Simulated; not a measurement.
# SiO2 (P3_221): O_i (8-fold void), q = 0

How does the lattice of SiO2 (P3_221) respond to O_i (8-fold void) at charge 0, and which states lie at the filling edge? The model is a cell of 72 host atoms with 1 O put in.

Method: plane-wave PAW DFT, PBEsol; relaxation and single points of a defect supercell.

Report form: the programs' logs are mostly left out.

**1. Starting point**

The cell holds 73 atoms: 24 Si and 49 O. Its edges and angles: a = 9.896 Å, b = 9.896 Å, c = 10.882 Å, α = 90.0°, β = 90.0°, γ = 120.0°. It derives from SiO2 (space group P3_221). Nearest the centre at fractional (1.000, 0.174, 0.417): O73 at 0.00 Å, O53 at 2.28 Å, O4 at 2.28 Å, O59 at 2.28 Å, O7 at 2.28 Å, O15 at 2.39 Å, O45 at 2.39 Å, Si11 at 2.48 Å.

Structure file:

Known beforehand: the electronic dielectric constant, (2.49, 2.49, 2.52), and the static one, (4.62, 4.62, 4.85), from a response run on this crystal (DFPT, PBEsol) at that run's own cell.

The cell's shortest repeat is 9.9 Å.

**2. Relaxing the atoms, PBEsol**

Random displacements of about 0.05 Å break the site symmetry at the start, so that the relaxation can reach a distorted minimum if there is one. Forces are taken at one point at (¼, ¼, ¼).

Input file q0.relax/input.yaml:

```yaml
crystal:
  lattice:
    - [4.94798667, 0.0, 0.0]
    - [-2.47399333, 4.28508215, 0.0]
    - [0.0, 0.0, 5.44123921]
  atoms:
    - { symbol: Si, position: [0.0, 0.47037431, 0.33333333] }
    - { symbol: Si, position: [0.52962569, 0.52962569, 0.0] }
    - { symbol: Si, position: [0.47037431, 0.0, 0.66666667] }
    - { symbol: O, position: [0.1456078, 0.73306497, 0.54780649] }
    - { symbol: O, position: [0.58745717, 0.8543922, 0.88113982] }
    - { symbol: O, position: [0.26693503, 0.41254283, 0.21447315] }
    - { symbol: O, position: [0.41254283, 0.26693503, 0.78552685] }
    - { symbol: O, position: [0.8543922, 0.58745717, 0.11886018] }
    - { symbol: O, position: [0.73306497, 0.1456078, 0.45219351] }
  supercell: [2, 2, 2]
  defects:
    - { interstitial: { symbol: O, position: [1.0, 0.173757, 0.416667] } }
basis:
  ecutwfc: 420
  xc_grid: 2
hamiltonian:
  xc: pbesol
kpoints:
  mp_grid: { grid: [1, 1, 1], shift: [0.25, 0.25, 0.25] }
scf:
  occupations: { method: fixed }
  max_iter: 80
output:
  forces: true
  charged_corrections: { epsilon: [2.49, 2.49, 2.52], static_epsilon: [4.62, 4.62, 4.85] }
relax:
  f_tol: 0.02
  max_steps: 80
  random_displacement: { amplitude: 0.05, seed: 795 }
checkpoint:
  write: "../q0.relax.run"
  compress: false
  write_wavefunctions: true
  write_every: 100000
```

Launch:

```
dft run input.yaml --threads 8 --pin off --max-ram 22609MiB --backend cpu --events-out ev --progress --plain --runs-dir out
```

The job ended after 65 s (8 threads of Arm Neoverse V2, shared host; peak memory 1.4 GiB).

Residual by cycle:

cycle, log10 residual and a bar from the least value:
```
        1        0.4 ##############################
        8        0.3 ############################
       15        0.4 ##############################
       23        0.1 #########################
       30        0.2 ###########################
       37        0.1 #########################
       44        0.1 #########################
       51       -0.1 ######################
       58        0.0 ########################
       66        0.2 ##########################
       73       -1.5 
       80       -0.7 ############
```

After 80 cycles the residual stands at 0.18, against 1.7 at cycle 41 and a least value of 0.030. The cap of 80 cycles in the input ended the loop.

The program's message: “Error: did not converge after 80 iterations: dr2 = 1.85e-1 (threshold 1.00e-5), under the density mixer `msr1`, which `scf.mixing.algorithm: auto` chose by the deck's other keys (type `scf.mixing.algo …”

**3. Relaxing the atoms**

Each atom starts 0.05 Å or so off its site in a random direction: a symmetric start keeps its symmetry, and would miss off-centre moves and Jahn–Teller distortions. Forces are taken at one point at (¼, ¼, ¼).

Run again with a Fermi–Dirac width of 0.01 eV in place of fixed occupations.

q0.relax_smeared/input.yaml, as its differences from q0.relax/input.yaml of step 2:

```diff
@@ -26,3 +26,3 @@
 scf:
-  occupations: { method: fixed }
+  occupations: { method: fermi_dirac, width: 0.01 }
   max_iter: 80
@@ -36,3 +36,3 @@
 checkpoint:
-  write: "../q0.relax.run"
+  write: "../q0.relax_smeared.run"
   compress: false
```

It took 5.4 min on 8 threads; peak memory 1.6 GiB.

The steps of the relaxation:

| step | energy less that of the first step (eV) | largest force component (eV/Å) |
| --- | --- | --- |
| 1 | 0.0000 | 3.2625 |
| 2 | -1.7251 | 2.1589 |
| 3 | -2.9563 | 0.9489 |
| 4 | -3.2594 | 0.9555 |
| 5 | -3.7701 | 1.6620 |
| 6 | -4.1973 | 0.8038 |
| 7 | -4.1813 | 1.4165 |
| 8 | -4.3568 | 0.7572 |
| 9 | -4.5257 | 0.9366 |
| 10 | -4.7479 | 0.8246 |
| 11 | -4.8379 | 1.9063 |
| 12 | -5.1532 | 0.3559 |
| 13 | -5.3356 | 0.6763 |
| 14 | -5.3864 | 0.7973 |
| 15 | -5.4814 | 1.6873 |
| 16 | -5.5381 | 0.7040 |
| 17 | -5.5749 | 0.2347 |
| 18 | -5.5882 | 0.0672 |
| 19 | -5.5896 | 0.0382 |
| 20 | -5.5897 | 0.0173 |

Relaxation step 7 was tried and not accepted.

The atoms that moved most (Å, from the sites as typed, ahead of the random displacement, the mean shift of all atoms taken out):

| atom | dx | dy | dz | length |
| --- | --- | --- | --- | --- |
| O73 | -0.200 | 0.843 | -1.267 | 1.535 |
| O4 | -0.417 | 0.570 | 0.313 | 0.772 |
| O25 | 0.274 | 0.430 | -0.015 | 0.510 |
| O45 | -0.035 | -0.416 | -0.205 | 0.465 |
| Si1 | -0.014 | -0.362 | -0.059 | 0.367 |
| O35 | -0.019 | 0.229 | 0.226 | 0.322 |
| O23 | -0.033 | 0.228 | 0.157 | 0.279 |
| Si29 | 0.049 | 0.236 | 0.099 | 0.261 |

The largest force component ends at 0.0173 eV/Å, within the tolerance of 0.02 eV/Å. The energy fell by 5.59 eV, counted from the randomly displaced start.

Neighbours of O73 at the end:

| atom | distance (Å) |
| --- | --- |
| O4 | 1.450 |
| Si1 | 1.662 |
| Si21 | 2.412 |
| O45 | 2.443 |
| O6 | 2.675 |
| O44 | 2.746 |
| O5 | 2.801 |
| O7 | 2.831 |

Among the bonds that opened: Si1–O4 1.62 to 2.59 Å.

Among the atoms that came to bonding distance: Si1–O73 1.66 Å (from 2.79); O4–O73 1.45 Å (from 2.28).

**4. Single point on the relaxed structure**

The relaxed structure is kept and the sampling changed to a 2×2×2 shifted mesh. This run also reports how far each state near the gap is spread.

The sampling is now a 2×2×2 shifted mesh.

Input file q0.point/input.yaml:

```yaml
crystal:
  checkpoint: "../q0.relax_smeared.run"
  host: checkpoint
basis:
  ecutwfc: 420
  xc_grid: 2
hamiltonian:
  xc: pbesol
kpoints:
  mp_grid: { grid: [2, 2, 2], shift: [0.5, 0.5, 0.5] }
scf:
  occupations: { method: fermi_dirac, width: 0.01 }
  max_iter: 80
output:
  forces: true
  eigenvalues: true
  charged_corrections:
    epsilon: [2.49, 2.49, 2.52]
    static_epsilon: [4.62, 4.62, 4.85]
    defect_position: [1.0, 0.173757, 0.416667]
  eigenstates: { localisation: true }
  populations: true
  band_densities: [{ bands: [v1, v1] }, { bands: [c1, c1] }]
  write_density: true
  write_potential: true
  volumetric_format: npy
checkpoint:
  read: "../q0.relax_smeared.run"
  write: "../q0.point.run"
  compress: false
  write_wavefunctions: false
  write_every: 100000
```

Wall time 46 s (8 threads); peak memory 4.4 GiB; 5.7 min of CPU time.

Under PBEsol at a 2×2×2 shifted mesh the largest force component on this structure is 0.02 eV/Å.

From eigenstates.tsv, first k-point; energies on the run's zero. The participation number counts the atoms that a state is spread over, of 73; bands count from 0.

| spin | band | energy (eV) | occupation | participation | largest share on | share |
| --- | --- | --- | --- | --- | --- | --- |
| both | 189 | 2.257 | 2.00 | 29.6 | O53 | 0.08 |
| both | 190 | 2.271 | 2.00 | 31.0 | O24 | 0.07 |
| both | 191 | 2.299 | 2.00 | 36.2 | O61 | 0.06 |
| both | 192 | 2.338 | 2.00 | 24.8 | O41 | 0.10 |
| both | 193 | 2.708 | 2.00 | 4.0 | O4 | 0.35 |
| both | 194 | 3.268 | 2.00 | 3.1 | O4 | 0.42 |
| both | 195 | 8.135 | 0.00 | 3.3 | O4 | 0.40 |
| both | 196 | 8.926 | 0.00 | 68.9 | O44 | 0.02 |
| both | 197 | 9.590 | 0.00 | 65.9 | O14 | 0.02 |
| both | 198 | 9.629 | 0.00 | 66.0 | O33 | 0.02 |
| both | 199 | 9.794 | 0.00 | 68.7 | O43 | 0.02 |

Under PBEsol at the first k-point of a 2×2×2 shifted mesh, the highest filled state is spread over 3 of 73 atoms, and the lowest empty one, 4.87 eV above it, is spread over 3 of 73 atoms.

Löwdin populations of the atoms near the centre, and their excess over far atoms of the same element, which can also hold differences between inequivalent host sites (the log counts sites from 0):

| atom | distance from the centre (Å) | electrons | excess |
| --- | --- | --- | --- |
| O73 | 1.54 | 6.403 | -0.370 |
| O53 | 2.27 | 6.771 | -0.002 |
| O7 | 2.27 | 6.769 | -0.003 |
| O59 | 2.32 | 6.771 | -0.002 |
| O15 | 2.38 | 6.773 | 0.000 |
| Si11 | 2.48 | 2.233 | -0.002 |
| Si39 | 2.58 | 2.244 | 0.010 |
| O4 | 2.63 | 6.380 | -0.393 |

Smooth density of the highest filled band in the ac plane at fractional y = 0.174, through the centre, with atoms of Si and O within 0.45 Å of it.

Values in units of 1e-2 Å⁻³, 13 rows by 16 columns, each cell a mean:
```
0.0 0.1 0.1 0.1 0.0 0.0 0.0 0.0 0.0 0.0 0.0 0.0 0.0 0.0 0.0 0.0
0.0 0.0 0.0 0.3 0.4 0.1 0.0 0.0 0.0 0.0 0.0 0.0 0.0 0.0 0.0 0.0
0.0 0.0 0.0 0.1 0.1 0.0 0.0 0.0 0.0 0.0 0.0 0.0 0.0 0.0 0.0 0.0
0.0 0.0 0.0 0.0 0.0 0.0 0.0 0.0 0.0 0.0 0.0 0.0 0.0 0.0 0.0 0.0
0.0 0.1 0.1 0.0 0.0 0.0 0.0 0.0 0.0 0.1 0.0 0.0 0.0 0.0 0.0 0.0
0.0 0.0 0.0 0.0 0.0 0.0 0.0 0.0 0.0 0.1 0.1 0.0 0.0 0.0 0.0 0.0
0.0 0.0 0.0 0.0 0.0 0.0 0.0 0.0 0.0 0.0 0.0 0.0 0.0 0.0 0.0 0.0
0.3 0.0 0.0 0.1 0.0 0.0 0.0 0.0 0.0 0.0 0.1 0.3 0.9 0.1 0.5 0.9
0.8 0.1 0.0 0.2 0.1 0.0 0.0 0.0 0.0 0.0 0.0 0.3 0.7 0.3 2.9 5.5
1.4 0.8 0.1 0.0 0.0 0.0 0.0 0.0 0.0 0.0 0.0 0.0 0.0 0.2 1.3 1.4
0.8 0.7 0.9 0.1 0.0 0.0 0.0 0.0 0.0 0.0 0.0 0.0 0.0 0.0 0.1 0.2
0.1 3.9 4.6 0.1 0.0 0.0 0.0 0.0 0.0 0.0 0.0 0.0 0.0 0.0 0.0 0.1
0.1 2.0 2.5 0.3 0.0 0.0 0.0 0.0 0.0 0.0 0.0 0.0 0.0 0.0 0.0 0.0
```
Columns run along a (9.9 Å), rows up along c (10.9 Å). Atoms in or near the plane, at fractional coordinates: Si at (0.98, 0.16), O at (0.12, 0.10), O at (0.21, 0.39), O at (0.13, 0.61), O at (0.21, 0.89), O at (0.63, 0.10), O at (0.71, 0.38), O at (0.62, 0.60), O at (0.71, 0.90).

Smooth density of the lowest empty band in the ac plane at fractional y = 0.174, through the centre, with atoms of Si and O within 0.45 Å of it.

Ten steps, logarithmic in the rise over the least value, from '0' (0.00 Å⁻³) to '9' (0.18 Å⁻³), each cell a mean:
```
0001100000000000000000000000
0000000000000000000000000000
0000000000000000000000000000
0000000000000000000000000000
0000000000000000000000000000
0000000000000000000000000000
0000000000000000000000000000
0000000000000000000000000000
0000000000000000000000000000
0000000000000000000000000000
0000000000000000000000000000
0000000000000000000000000000
0000000000000000000000000000
2110010110000000000000000011
4431033100000000000000000234
8653012000000000000000001357
9864200000000000000000001479
9874210000000000000000000379
9864200000000000000000000158
6641000000000000000000000024
1135410000000000000000000012
0135300000000000000000000000
0001100000000000000000000000
0001210000000000000000000000
```
Columns run along a (9.9 Å), rows up along c (10.9 Å). Atoms in or near the plane, at fractional coordinates: Si at (0.98, 0.16), O at (0.12, 0.10), O at (0.21, 0.39), O at (0.13, 0.61), O at (0.21, 0.89), O at (0.63, 0.10), O at (0.71, 0.38), O at (0.62, 0.60), O at (0.71, 0.90).

Electrostatic potential energy in the ac plane at fractional y = 0.174, through the centre, with atoms of Si and O within 0.45 Å of it. With pseudopotentials it is smooth inside the atoms' cores, unlike the true potential.

Ten even steps from '0' (-37 eV) to '9' (10 eV), each cell a mean:
```
9998754579999999997646799999
9999852489999999998523799999
9999830179999999999401699999
9999974589999999999866899999
9999999999999999999999999999
8999999999988889999999999888
5799999999875457899999998753
1688999999851016889999998500
3531489999862025324899998520
7620178999986665001789998866
9975677789999898524667899998
9999765689999999987434789999
9999866789999999987435789999
9999841379999999998635899999
9999810169999999998412799999
9999963489999999999745899999
9999999999999999999999999998
7899999999988889999999999887
3789999999875457999999998632
0478999999851026889999997300
0321389999862135314899997300
5500068899887676101788998743
8852366789999898645667889888
9998743579999999987545789999
```
Columns run along a (9.9 Å; values clipped at the 3rd and 97th percentile), rows up along c (10.9 Å). Atoms in or near the plane, at fractional coordinates: Si at (0.98, 0.16), O at (0.12, 0.10), O at (0.21, 0.39), O at (0.13, 0.61), O at (0.21, 0.89), O at (0.63, 0.10), O at (0.71, 0.38), O at (0.62, 0.60), O at (0.71, 0.90).

**5. Results**

```json
{"charge": "0", "total moment": "none, the run has no spin polarisation", "energy gained in the first finished relaxation of this state as set up": "5.59 eV, from the start as set up", "largest displacement from the places given at the start": "1.54 Å", "neighbours of O73": "O 1.45, Si 1.66, Si 2.41, O 2.44, O 2.67, O 2.75, O 2.80 Å", "highest filled state at the first k-point": "spread over 3 of 73 atoms", "lowest empty state at the first k-point": "4.87 eV above it, spread over 3 of 73 atoms"}
```

In words: At charge 0 the cell relaxes by 5.59 eV from its start (a figure that depends in part on that start) in its first finished relaxation; after the last one (PBEsol) atoms stand up to 1.54 Å from the places given at the start; at the first k-point the highest filled state is spread over 3 of 73 atoms and the lowest empty one lies 4.87 eV above it. The energy fell by 5.590 eV from the randomly displaced start; against the sites as typed, O73 ends farthest off, by 1.54 Å, once the mean shift is taken out. O73 ends 1.54 Å from where it was put, so the defect's name tells the start alone. Fixed occupations did not converge here, and a width of 0.01 eV did. Limits: PBEsol makes the gap too small and tends to spread out bound carriers.

[Logs are printed without paths, hosts, clocks, repeated set-up lines and the standing remarks that a program may print on its own settings, such as how far it seeks lower states.]

[Hosts, paths, dates, database ids (printed as entryN), source tags and the programs' standing remarks are cut or masked in the printed files.]

[A defect's name tells the site on which it was built; relaxed atoms can leave that site.]

[For some hosts the program warned that the k-mesh of the response run may be too coarse for force constants and the static dielectric constant; such warnings are not shown here.]
